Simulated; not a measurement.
# KCoF3: which magnetic order is lowest, part 2 of 2

Aim: find out whether KCoF3 carries moments, and which collinear order costs least.

Plane-wave spin-polarised DFT; first run at PBEsol with U = 3.5 eV on Co d; each input names its own settings.

So far, largest site moment (μB): step 2 (run 1 (ferro +)) 2.62; step 3 (order 2, typed as antiferro q=(1/2,1/2,1/2) +−) 2.58; step 4 (order 3, typed as antiferro q=(0,0,1/2) +−) 2.60.

**5. Run 4 (antiferro q=(0,1/2,1/2) +−)**

Level of this step: PBEsol with U = 3.5 eV on Co d; plane-wave spin-polarised DFT, collinear, default PAW files, self-consistent single point.

The shells start from the occupation matrices of the lowest run so far, in the hope that the orders share one orbital state.

This order needs a doubled cell of 10 atoms.

This run holds the same structure in another cell (b 4.071 → 8.142 Å, c 8.142 → 5.757 Å, α 90.0 → 45.0°).

The input, input.yaml:

```yaml
crystal:
  lattice:
    - [4.071, 0.0, 0.0]
    - [0.0, 8.142, 0.0]
    - [0.0, 4.071, 4.071]
  atoms:
    - { symbol: K, position: [0.0, 0.0, 0.0] }
    - { symbol: K, position: [0.0, 0.5, 0.0] }
    - { symbol: Co, position: [0.5, 0.0, 0.5], spin: 3.0 }
    - { symbol: Co, position: [0.5, 0.5, 0.5], spin: -3.0 }
    - { symbol: F, position: [0.0, 0.0, 0.5] }
    - { symbol: F, position: [0.0, 0.5, 0.5] }
    - { symbol: F, position: [0.5, 0.75, 0.5] }
    - { symbol: F, position: [0.5, 0.25, 0.5] }
    - { symbol: F, position: [0.5, 0.25, 0.0] }
    - { symbol: F, position: [0.5, 0.75, 0.0] }
magnetization:
  spin_polarized: true
kpoints:
  mp_grid: { grid: [8, 4, 8] }
hamiltonian:
  xc: pbesol
  hubbard:
    occupation_matrices:
      a1_more:
        matrix:
          - [0.9938, 0.0, 0.0, 0.0, 0.0]
          - [0.0, 0.998, 0.0, 0.0, 0.0]
          - [0.0, 0.0, 0.998, 0.0, 0.0]
          - [0.0, 0.0, 0.0, 0.9938, 0.0]
          - [0.0, 0.0, 0.0, 0.0, 0.998]
      a1_less:
        matrix:
          - [0.1502, 0.0687, 0.0687, 0.0, -0.1374]
          - [0.0687, 0.6563, -0.3072, 0.119, -0.3072]
          - [0.0687, -0.3072, 0.6563, -0.119, -0.3072]
          - [0.0, 0.119, -0.119, 0.1502, 0.0]
          - [-0.1374, -0.3072, -0.3072, 0.0, 0.6563]
    sites:
      - { site: 2, l: d, u_eff: 3.5, starting_ns: [{ spin: up, occupation_matrix: a1_more }, { spin: down, occupation_matrix: a1_less }] }
      - { site: 3, l: d, u_eff: 3.5, starting_ns: [{ spin: up, occupation_matrix: a1_less }, { spin: down, occupation_matrix: a1_more }] }
    projectors: ortho-atomic
scf:
  occupations: { method: fermi_dirac, width: 0.02 }
  lower_state_search: "off"
checkpoint:
  write: ground.run
  compress: false
  write_wavefunctions: false
  write_every: 100000
```

The run is started by

```sh
$ dft run input.yaml --threads 8 --pin off --max-ram 15360MiB --backend cpu --events-out ev --progress --plain --runs-dir out
```

Numbers of over 12 decimals in the logs are rounded to 6 here.

What it wrote:

```text
[...]
Crystal: 10 atoms, lattice volume = 134.938 Å³
Basis set: ecut = 420 eV, 2665 PW (Γ)
Bands: 60, of which v1, the nominal top of the filled ones, is band 47 counted from 1 (46 counted from 0)
Symmetry: 2 space group operations
k-points: 132 of 256
[...]
Starting moments: Σ|m| = 6 μB on 2 of 10 sites
[...]
Free energy (F): -18024.258848 eV
[...]
Internal energy: -18024.258848 eV  (E = F + TS)
E sigma→0 (E₀):  -18024.258848 eV
Fermi energy:    6.903608 eV
[...]
--- Specified on-site occupations, and those of the state reported ---
  electrons in the specified blocks: 14.5018 specified, 14.4948 found
[...]
Occupation matrices written to <dir>
[key lines of the parts left out:]
SCF converged after 19 iterations
Magnetization: 0.0000 μB (47.0000 up, 47.0000 down)
```

Elapsed: 23 s, on 8 threads of Arm Neoverse V1, shared host; peak memory 1.8 GiB.

The run ends antiferromagnetic, with moments up to 2.59 μB, 9.48 meV an atom below the first run in free energy.

**6. Run 5 (ferro +)**

An open shell under U can end in several orbital states, so this order is run again from the occupation matrices of the lowest run so far.

The input, input.yaml:

```yaml
crystal:
  lattice:
    - [4.071, 0.0, 0.0]
    - [0.0, 4.071, 0.0]
    - [0.0, 0.0, 4.071]
  atoms:
    - { symbol: K, position: [0.0, 0.0, 0.0] }
    - { symbol: Co, position: [0.5, 0.5, 0.5], spin: 3.0 }
    - { symbol: F, position: [0.0, 0.5, 0.5] }
    - { symbol: F, position: [0.5, 0.0, 0.5] }
    - { symbol: F, position: [0.5, 0.5, 0.0] }
magnetization:
  spin_polarized: true
kpoints:
  mp_grid: { grid: [8, 8, 8] }
hamiltonian:
  xc: pbesol
  hubbard:
    occupation_matrices:
      a1_more:
        matrix:
          - [0.9938, 0.0, 0.0, 0.0, 0.0]
          - [0.0, 0.998, 0.0, 0.0, 0.0]
          - [0.0, 0.0, 0.998, 0.0, 0.0]
          - [0.0, 0.0, 0.0, 0.9938, 0.0]
          - [0.0, 0.0, 0.0, 0.0, 0.998]
      a1_less:
        matrix:
          - [0.1502, 0.0687, 0.0687, 0.0, -0.1374]
          - [0.0687, 0.6563, -0.3072, 0.119, -0.3072]
          - [0.0687, -0.3072, 0.6563, -0.119, -0.3072]
          - [0.0, 0.119, -0.119, 0.1502, 0.0]
          - [-0.1374, -0.3072, -0.3072, 0.0, 0.6563]
    sites:
      - { site: 1, l: d, u_eff: 3.5, starting_ns: [{ spin: up, occupation_matrix: a1_more }, { spin: down, occupation_matrix: a1_less }] }
    projectors: ortho-atomic
scf:
  occupations: { method: fermi_dirac, width: 0.02 }
  lower_state_search: "off"
checkpoint:
  write: ground.run
  compress: false
  write_wavefunctions: false
  write_every: 100000
```

What it wrote:

```text
[...]
Crystal: 5 atoms, lattice volume = 67.469 Å³
Basis set: ecut = 420 eV, 1357 PW (Γ)
Bands: 30, of which v1, the nominal top of the filled ones, is band 24 counted from 1 (23 counted from 0)
Symmetry: 4 space group operations
k-points: 150 of 512
[...]
Starting moments: Σ|m| = 3 μB on 1 of 5 sites
[...]
Free energy (F): -9012.082042 eV
[...]
Internal energy: -9012.082042 eV  (E = F + TS)
E sigma→0 (E₀):  -9012.082042 eV
Fermi energy:    6.863859 eV
[...]
--- Specified on-site occupations, and those of the state reported ---
  electrons in the specified blocks: 7.2509 specified, 7.2328 found
[...]
Occupation matrices written to <dir>
[key lines of the parts left out:]
SCF converged after 14 iterations
Magnetization: 3.0000 μB (25.0000 up, 22.0000 down)
```

Wall time 9.4 s (8 threads); peak memory 0.79 GiB; 70 s of CPU time.

The run ends ferromagnetic, with moments up to 2.62 μB.

It ends on the same state as the earlier run of this order.

**7. Energies of the orders**

Lowest of the starts tried; no proof of the ground state. Ranking, by row:

```tsv
typed order	final state	order kept	energy over the lowest (meV an atom)	energy (meV a magnetic atom)	largest moment (μB)	net moment (μB a cell)	atoms
antiferro q=(1/2,1/2,1/2) +-	antiferromagnetic	yes	0	0	2.576	0	10
antiferro q=(0,1/2,1/2) +-	antiferromagnetic	yes	4.208	21.04	2.588	0	10
antiferro q=(0,0,1/2) +-	antiferromagnetic	yes	8.797	43.99	2.602	0	10
ferro +	ferromagnetic	yes	13.68	68.42	2.616	3	5
```

**8. Against a Heisenberg model**

Couplings from a run on the lowest state (constrained moments), the nearest shells, then any above a tenth of the largest J:

```tsv
pair	distance (Å)	mean J (meV)	range within the shell (meV)
Co–Co	4.07	-5.27	0.011
Co–Co	5.76	-0.0513	0
Co–Co	7.05	-0.00107	0
Co–Co	8.14	0.0633	0
Co–Co	9.10	4.4e-4	0
```

With E = −Σ J e·e over ordered pairs, summed pair by pair out to 9.97 Å, the orders cost (meV a magnetic atom):

```tsv
typed order	self-consistent	from the couplings
antiferro q=(1/2,1/2,1/2) +-	0.0	0.0
antiferro q=(0,1/2,1/2) +-	21.0	20.3
antiferro q=(0,0,1/2) +-	44.0	41.4
ferro +	68.4	63.2
```

**9. Outcome**

```json
{
  "lowest state found": "antiferromagnetic (typed antiferro q=(1/2,1/2,1/2) +−)",
  "largest site moment in that state": "2.58 μB",
  "net moment a cell in that state": "0 μB",
  "next state": "antiferromagnetic, 21.0 meV a magnetic atom higher"
}
```

What this shows: Of the runs that finished, the antiferromagnetic state from the start «antiferro q=(1/2,1/2,1/2) +−» lies lowest, with moments up to 2.58 μB, 21 meV a magnetic atom below the next, another antiferromagnetic state. The moments on Co change by no more than 2 % between the orders, so they keep their size. The couplings rank the orders as the self-consistent runs do; the largest miss is 5.19 meV, on an order at 68.4 meV.

Caveats: Only 4 distinct collinear end states were compared; further patterns, canted and longer-period orders are not in the ranking. The cell is a database entry; whether it is the phase that this substance takes at low temperature was not checked, so the results belong to this structure alone. The program's own search for lower states was off in the run that this rests on.

[Logs and program files are shortened in this print: banners, set-up blocks, solver, clock and traceback lines can be left out without a mark of their own.]

[Logs are printed without paths, hosts, clocks, repeated set-up lines and the standing remarks that a program may print on its own settings, such as how far it seeks lower states.]

[Hosts, paths, dates, database ids (printed as entryN), source tags and the programs' standing remarks are cut or masked in the printed files.]

[Where a cell is said to come from a database of computed structures, the database is the Materials Project.]
